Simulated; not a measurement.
# Mo_Al (−1) in a 72-atom cell of AlN (P6_3mc), part 2 of 2

One charge state (−1) of a substitutional impurity in AlN (P6_3mc), run in a cell of 72 host atoms with 1 Al taken out and 1 Mo put in.

Plane-wave PAW DFT, r2SCAN; relaxation and single points of a defect supercell at fixed charge in a uniform background.

So far: The structure; Relaxation, r2SCAN.

**2. Relaxation, r2SCAN (continued)**

Level of this step: plane-wave PAW DFT, r2SCAN; relaxation of all atoms of a defect supercell at fixed charge in a uniform background; PAW set soft_1.

Relaxation path:

| step | energy less that of the first step (eV) | largest force component (eV/Å) |
| --- | --- | --- |
| 1 | 0.0000 | 6.3658 |
| 2 | -3.3271 | 2.9588 |
| 3 | -4.6321 | 1.8190 |
| 4 | -4.8890 | 0.4902 |
| 5 | -4.9527 | 0.1507 |
| 6 | -4.9434 | 0.2381 |
| 7 | -4.9559 | 0.0353 |
| 8 | -4.9562 | 0.0134 |

Relaxation step 6 was tried and not accepted.

The atoms that moved most (Å, from the sites as typed, ahead of the random displacement, the mean shift of all atoms taken out):

| atom | dx | dy | dz | length |
| --- | --- | --- | --- | --- |
| Mo34 | 0.007 | -0.004 | -0.499 | 0.499 |
| N35 | 0.211 | -0.122 | -0.037 | 0.247 |
| N43 | -0.004 | 0.244 | -0.033 | 0.246 |
| N11 | -0.212 | -0.117 | -0.035 | 0.245 |
| Al58 | 0.034 | -0.004 | 0.039 | 0.052 |
| Al26 | 0.020 | -0.027 | 0.040 | 0.052 |
| Al42 | -0.014 | 0.027 | 0.039 | 0.049 |
| Al66 | 0.009 | 0.031 | 0.037 | 0.049 |

The largest force component ends at 0.0134 eV/Å, within the tolerance of 0.02 eV/Å. The energy fell by 4.96 eV, counted from the randomly displaced start.

Neighbours of Mo34 at the end:

| atom | distance (Å) |
| --- | --- |
| N35 | 2.034 |
| N11 | 2.044 |
| N43 | 2.044 |
| N40 | 2.370 |
| N36 | 2.564 |
| Al33 | 2.690 |
| Al41 | 2.691 |
| Al9 | 2.694 |

**3. Levels and charges at this geometry**

Defect states can disperse in a cell of this size, so the energy is taken again at a 2×2×2 shifted mesh, on the relaxed structure. This run also reports how far each state near the gap is spread.

The sampling is now a 2×2×2 shifted mesh.

qm1.point/input.yaml

```yaml
crystal:
  checkpoint: "../qm1.relax.run"
  host: checkpoint
total_charge: -1
basis:
  ecutwfc: 500
  xc_grid: 2
hamiltonian:
  xc: r2scan
  pseudopotentials: { kind: paw, paw: { folder: soft_1 } }
kpoints:
  mp_grid: { grid: [2, 2, 2], shift: [0.5, 0.5, 0.5] }
scf:
  occupations: { method: fermi_dirac, width: 0.01 }
  max_iter: 60
output:
  forces: true
  eigenvalues: true
  charged_corrections:
    epsilon: [4.49, 4.49, 4.72]
    static_epsilon: [8.15, 8.15, 9.65]
    defect_position: [0.444444, 0.555556, 0.499602]
  eigenstates: { localisation: true }
  populations: true
  band_densities: [{ bands: [v1, v1] }, { bands: [c1, c1] }]
  write_density: true
  write_potential: true
  volumetric_format: npy
  elf: true
checkpoint:
  read: "../qm1.relax.run"
  write: "../qm1.point.run"
  compress: false
  write_wavefunctions: false
  write_every: 100000
```

Command:

```
$ dft run input.yaml --threads 4 --pin off --max-ram 15073MiB --backend cpu --events-out ev --progress --plain --runs-dir out
```

Numbers of over 12 decimals in the logs are rounded to 6 here.

Output:

```text
[...]
crystal.checkpoint: the structure is that of <dir>, a `relax` run, at its step 8: its result, under r2scan at a charge of -1 e; 72 atoms read, 0 with a starting moment; crystal.structure_sha256 for this input is
[...]
Crystal: 72 atoms, lattice volume = 748.907 Å³
Basis set: ecut = 500 eV, 18913 PW (Γ), exchange–correlation on 144×144×150 points (8 copies of the dense FFT grid, shifted against one another)
Bands: 222, of which v1, the nominal top of the filled ones, is band 150 counted from 1 (149 counted from 0)
Symmetry: 1 space group operations
[...]
k-points: 4 of 8 (time reversal used)
[...]
Stability of the state it starts from, as read at its close in the unpolarized treatment: not read negative (Ritz values of 1 − χ₀K, real part plus size of imaginary part, from 1.0 to 1.4, by its mixing steps under no symmetry)
[...]
SCF iter   7: F=-37835.907279 eV  HF=-37835.907279 eV  |F-HF|=1.83e-9  |Δ(HF+E_count)|=   1.74e-8  Δρ=2.11e-6  dr2=2.28e-8  dr2_τ=3.36e-9  ethr=3.33e-11  ⟨swp⟩=10.2  Hψ=5863  notcnv=0
SCF 1 converged in 7 iterations: F = -37835.907279 eV  dr2 = 2.28e-8
[...]
SCF converged after 7 iterations
Free energy (F): -37835.907279 eV
[...]
Internal energy: -37835.907279 eV  (E = F + TS)
E sigma→0 (E₀):  -37835.907279 eV
Fermi energy:    11.163965 eV
[...]
--- Forces (eV/Å), atoms counted from 1 ---
  atom   1  Al     0.02883657    -0.00748407    -0.03027276
  atom   2  Al     0.03491109    -0.00792366     0.02140018
  [... 6 atoms left out ...]
  atom   9  Al     0.03404475    -0.01503374    -0.03486259
  [... 1 atom left out ...]
  atom  11  N      0.07879799    -0.03037447    -0.00620307
  [... 1 atom left out ...]
  atom  13  Al     0.02655011    -0.02813921    -0.00735285
  [... 20 atoms left out ...]
  atom  34  Mo    -0.15656837     0.09537951     0.04890478
  atom  35  N      0.08271746    -0.05060046     0.01102356
  atom  36  N     -0.02804923     0.02565404     0.02616983
  atom  37  Al     0.03595223    -0.01765644    -0.00955944
  [... 2 atoms left out ...]
  atom  40  N     -0.04823148     0.02386580     0.01071285
  [... 2 atoms left out ...]
  atom  43  N      0.05945868    -0.06711299    -0.02431815
  [... 1 atom left out ...]
  atom  45  Al     0.03891271    -0.00965438    -0.00659053
  [... 27 atoms left out ...]
  max |Σ_I F_I| component: 6.99e-2 eV/Å
[...]
F Makov-Payne    = n/a  (the rows are of the electrons' constant alone; dft place-levels tells what screens the charge)
[...]
--- Band table (eV) ---
[...]
[... further k-points left out ...]
--- Löwdin populations: 72 sites ---
  site symbol       q [e]
     0     Al      1.8751
     1     Al      1.8822
  [... 6 atoms left out ...]
     8     Al      1.9025
  [... 1 atom left out ...]
    10      N      5.9760
  [... 1 atom left out ...]
    12     Al      1.8834
  [... 20 atoms left out ...]
    33     Mo     13.4480
    34      N      5.9723
    35      N      6.0133
    36     Al      1.8831
  [... 2 atoms left out ...]
    39      N      6.0125
  [... 2 atoms left out ...]
    42      N      5.9763
  [... 1 atom left out ...]
    44     Al      1.8831
  [... 27 atoms left out ...]
  spilling = 0.008500 (of n_electrons = 300.000000)
--- Band densities, each state counted as filled ---
  window                                       electrons  max residual (eV)  cut levels
  bands: [v1, v1]                               2.000000             1.0e-9           0
  bands: [c1, c1]                               2.000000             7.0e-5           0
```

Wall time 89 s (4 threads of Arm Neoverse V1, shared host); peak memory 4.1 GiB; 5.5 min of CPU time.

Under r2SCAN at a 2×2×2 shifted mesh the largest force component on this structure is 0.16 eV/Å, so it isn't at rest in these settings.

States next to the filling edge at the first k-point, on the run's own zero (eigenstates.tsv). The participation number counts the atoms that a state is spread over, of 72; bands count from 0.

| spin | band | energy (eV) | occupation | participation | largest share on | share |
| --- | --- | --- | --- | --- | --- | --- |
| both | 144 | 6.756 | 2.00 | 39.6 | N20 | 0.05 |
| both | 145 | 6.827 | 2.00 | 34.9 | N11 | 0.07 |
| both | 146 | 6.927 | 2.00 | 15.6 | N35 | 0.16 |
| both | 147 | 6.964 | 2.00 | 21.6 | N40 | 0.16 |
| both | 148 | 10.536 | 2.00 | 2.8 | Mo34 | 0.58 |
| both | 149 | 10.574 | 2.00 | 2.8 | Mo34 | 0.59 |
| both | 150 | 11.754 | 0.00 | 4.7 | Mo34 | 0.44 |
| both | 151 | 11.995 | 0.00 | 4.0 | Mo34 | 0.48 |
| both | 152 | 12.602 | 0.00 | 7.0 | Mo34 | 0.34 |
| both | 153 | 13.165 | 0.00 | 65.2 | Al18 | 0.02 |
| both | 154 | 13.241 | 0.00 | 64.8 | Al6 | 0.03 |

Under r2SCAN at the first k-point of a 2×2×2 shifted mesh, the highest filled state is spread over 3 of 72 atoms, and the lowest empty one, 1.18 eV above it, is spread over 5 of 72 atoms.

Valence electrons by atom (Löwdin), nearest atoms first, with the excess over far atoms of the same element, which can also hold differences between inequivalent host sites (the log counts sites from 0):

| atom | distance from the centre (Å) | electrons | excess |
| --- | --- | --- | --- |
| Mo34 | 0.50 | 13.448 | - |
| N40 | 1.87 | 6.012 | -0.064 |
| N11 | 2.12 | 5.976 | -0.100 |
| N35 | 2.13 | 5.972 | -0.104 |
| N43 | 2.14 | 5.976 | -0.100 |
| Al13 | 3.02 | 1.883 | 0.012 |
| Al37 | 3.02 | 1.883 | 0.012 |
| Al45 | 3.02 | 1.883 | 0.012 |

Smooth density of the highest filled band in the ac plane at fractional y = 0.556, through the centre, with atoms of Al and N and Mo within 0.45 Å of it.

Values in Å⁻³, 13 rows by 16 columns, each cell a mean:
```
0.00 0.00 0.00 0.00 0.00 0.00 0.00 0.00 0.00 0.00 0.00 0.00 0.00 0.00 0.00 0.00
0.00 0.00 0.00 0.00 0.00 0.00 0.00 0.00 0.00 0.00 0.00 0.00 0.00 0.00 0.00 0.00
0.00 0.00 0.00 0.00 0.00 0.00 0.00 0.00 0.00 0.00 0.00 0.00 0.00 0.00 0.00 0.00
0.00 0.00 0.00 0.00 0.00 0.01 0.01 0.01 0.01 0.00 0.00 0.00 0.00 0.00 0.00 0.00
0.00 0.00 0.00 0.00 0.00 0.00 0.01 0.00 0.00 0.00 0.00 0.00 0.00 0.00 0.00 0.00
0.00 0.00 0.00 0.00 0.01 0.03 0.05 0.02 0.06 0.02 0.00 0.00 0.00 0.00 0.00 0.00
0.00 0.00 0.00 0.00 0.01 0.07 0.33 0.33 0.28 0.03 0.00 0.00 0.00 0.00 0.00 0.00
0.00 0.00 0.00 0.00 0.01 0.09 0.38 0.32 0.22 0.02 0.00 0.00 0.00 0.00 0.00 0.00
0.00 0.00 0.00 0.00 0.02 0.07 0.10 0.04 0.09 0.03 0.00 0.00 0.00 0.00 0.00 0.00
0.00 0.00 0.00 0.00 0.01 0.01 0.01 0.00 0.01 0.00 0.00 0.00 0.00 0.00 0.00 0.00
0.00 0.00 0.00 0.00 0.00 0.01 0.03 0.03 0.02 0.00 0.00 0.00 0.00 0.00 0.00 0.00
0.00 0.00 0.00 0.00 0.00 0.00 0.01 0.00 0.01 0.00 0.00 0.00 0.00 0.00 0.00 0.00
0.00 0.00 0.00 0.00 0.00 0.00 0.00 0.00 0.00 0.00 0.00 0.00 0.00 0.00 0.00 0.00
```
Columns run along a (9.3 Å), rows up along c (10.0 Å). Atoms in or near the plane, at fractional coordinates: Al at (0.11, 0.50), N at (0.11, 0.19), Al at (0.11, 0.00), N at (0.11, 0.69), Mo at (0.45, 0.45), N at (0.45, 0.19), Al at (0.45, 0.00), N at (0.45, 0.69), Al at (0.78, 0.50), N at (0.78, 0.19), Al at (0.78, 0.00), N at (0.78, 0.69).

Smooth density of the lowest empty band in the ac plane at fractional y = 0.556, through the centre, with atoms of Al and N and Mo within 0.45 Å of it.

Ten steps, logarithmic in the rise over the least value, from '_' (0.00 Å⁻³) to '@' (0.26 Å⁻³), each cell a mean:
```
____________________________________________________
____________________________________________________
____________________________________________________
______________......________....____________________
____________..........____..........________________
......______........................______..........
........______....::::::::::....______........______
____....__________..::::--::..________....__________
____....__..........................____..__________
__....__....::----::..____..::::::::....__..________
__....__..::--======--__..--====----::..__..________
..........::--==******--==**++++==----......________
........::::--++**%%@@@@@@@@##++==----::............
....::------::==**%%@@@@@@@@##++--------::::........
....::::::::::--==++**==++**++------::::::....______
__..........::------..____::::--::::..........______
____....__..::::::::..____..::::::::....____________
__________....::::..________..........______________
____________............::..........____..__________
____....__________..::::::::..__________....________
________________................________....________
________________......____......____________________
__________________..________..______________________
____________________________________________________
```
Columns run along a (9.3 Å), rows up along c (10.0 Å). Atoms in or near the plane, at fractional coordinates: Al at (0.11, 0.50), N at (0.11, 0.19), Al at (0.11, 0.00), N at (0.11, 0.69), Mo at (0.45, 0.45), N at (0.45, 0.19), Al at (0.45, 0.00), N at (0.45, 0.69), Al at (0.78, 0.50), N at (0.78, 0.19), Al at (0.78, 0.00), N at (0.78, 0.69).

ELF in the ac plane at fractional y = 0.556, through the centre, with atoms of Al and N and Mo within 0.45 Å of it. It is the smooth field of the valence electrons, not physical close to the nuclei.

Ten even steps from '_' (0.02) to '@' (0.85), each cell a mean:
```
%%--____..##%%%%%%##..____--%%%%%%%%++______++%%%%%%
##==____--##%%%%%%##::____==##%%%%%%**..__..++%%%%%%
++::____..==**##**==..____::++**##++--..__..--++****
....______..--==--..______..::--==::..______..::----
::==++++==::......::======--::......--==++++--::....
##%%%%%%@@##--..==##%%%%%%%%##::..++%%@@%%@@%%++..::
@@@@**==@@@@++..**@@@@++**@@@@==::##@@##==##@@##::--
%%@@==--%%@@++..++@@%%::==@@%%--::##@@##::**@@##::--
**@@@@@@@@##--..--##@@%%%%%%**::..==%%@@@@@@%%++....
--##@@@@%%==..__..--++****++::____::++%%@@%%**::____
......::..................::............::....::::::
++..______==++==::==##******--::++++::__..__::**####
%%--____::##%%**::--%%**####::--##%%++______++%%%%%%
##==____--**##**::--%%**####::--**##++::__..++%%%%%%
++::____..==++==--==##++****----====--..__..--++##**
::..______..::------::__..::----::::..______..::====
::--====--::....::------------::....::======--::....
##%%%%%%%%##--..--**%%%%%%%%**::..++%%%%%%%%%%++..::
@@@@**++@@@@++..++@@%%==**@@%%--::##@@%%==%%@@##::--
%%@@==::%%@@++..++@@%%--==@@%%--::##@@**..**@@##::--
**@@@@%%@@##--..--##@@%%@@@@**::..++%%@@%%@@%%++..::
--##@@@@%%==..__..==##@@@@**--____::**@@@@@@**::____
....::::::..::::::....::::....::::....::::::....::::
++..______==**####==______..++####**::__..__::**####
```
Columns run along a (9.3 Å), rows up along c (10.0 Å). Atoms in or near the plane, at fractional coordinates: Al at (0.11, 0.50), N at (0.11, 0.19), Al at (0.11, 0.00), N at (0.11, 0.69), Mo at (0.45, 0.45), N at (0.45, 0.19), Al at (0.45, 0.00), N at (0.45, 0.69), Al at (0.78, 0.50), N at (0.78, 0.19), Al at (0.78, 0.00), N at (0.78, 0.69).

From the caveats of place-levels on the r2SCAN run of this state at a 2×2×2 shifted mesh, each cut to its opening words:

- charge −1: its displacements don't fall off away from the defect: farther atoms stand 0.012 Å off the host's places

**4. Results**

| Quantity | Value |
| --- | --- |
| charge | −1 |
| total moment | none, the run has no spin polarisation |
| energy over the lowest state of this charge, uncorrected | 0.15 eV |
| energy gained in the first finished relaxation of this state as set up | 4.96 eV, from the randomly displaced start |
| largest displacement from the ideal sites | 0.50 Å |
| neighbours of Mo34 | N 2.03, N 2.04, N 2.04, N 2.37, N 2.56, Al 2.69, Al 2.69, Al 2.69 Å |
| correction by place-levels, image charge and alignment (r2SCAN) | -0.02 eV |
| move of Mo34 off its site | 0.50 Å |
| highest filled state at the first k-point | spread over 3 of 72 atoms |
| lowest empty state at the first k-point | 1.18 eV above it, spread over 5 of 72 atoms |

In words: At charge −1 the cell relaxes by 4.96 eV from its start (a figure that depends in part on that start) in its first finished relaxation; after the last one (r2SCAN) atoms stand up to 0.50 Å from the ideal sites; at the first k-point the highest filled state is spread over 3 of 72 atoms and the lowest empty one lies 1.18 eV above it. place-levels (r2SCAN) holds charge −1 at 4 μB (lowest), 0 μB (0.17 eV over the lowest) and 2 μB (0.39 eV over the lowest), and puts (0/−1) at 3.86 eV above the valence top, with a gap of 4.88 eV. Another run of this charge, with another spin or start, lies 0.15 eV lower under r2SCAN at a 2×2×2 shifted mesh, a margin that sampling or further relaxation can turn. The energy fell by 4.956 eV from the randomly displaced start; against the sites as typed, Mo34 ends farthest off, by 0.50 Å, once the mean shift is taken out. Keep in mind: r2SCAN makes the gap too small and tends to spread out bound carriers; force components of up to 0.16 eV/Å remain in a run at the final settings.

[Logs are printed without paths, hosts, clocks, repeated set-up lines and the standing remarks that a program may print on its own settings, such as how far it seeks lower states.]

[Hosts, paths, dates, database ids (printed as entryN), source tags and the programs' standing remarks are cut or masked in the printed files.]

[A defect's name tells the site on which it was built; relaxed atoms can leave that site.]

[For some hosts the program warned that the k-mesh of the response run may be too coarse for force constants and the static dielectric constant; such warnings are not shown here.]
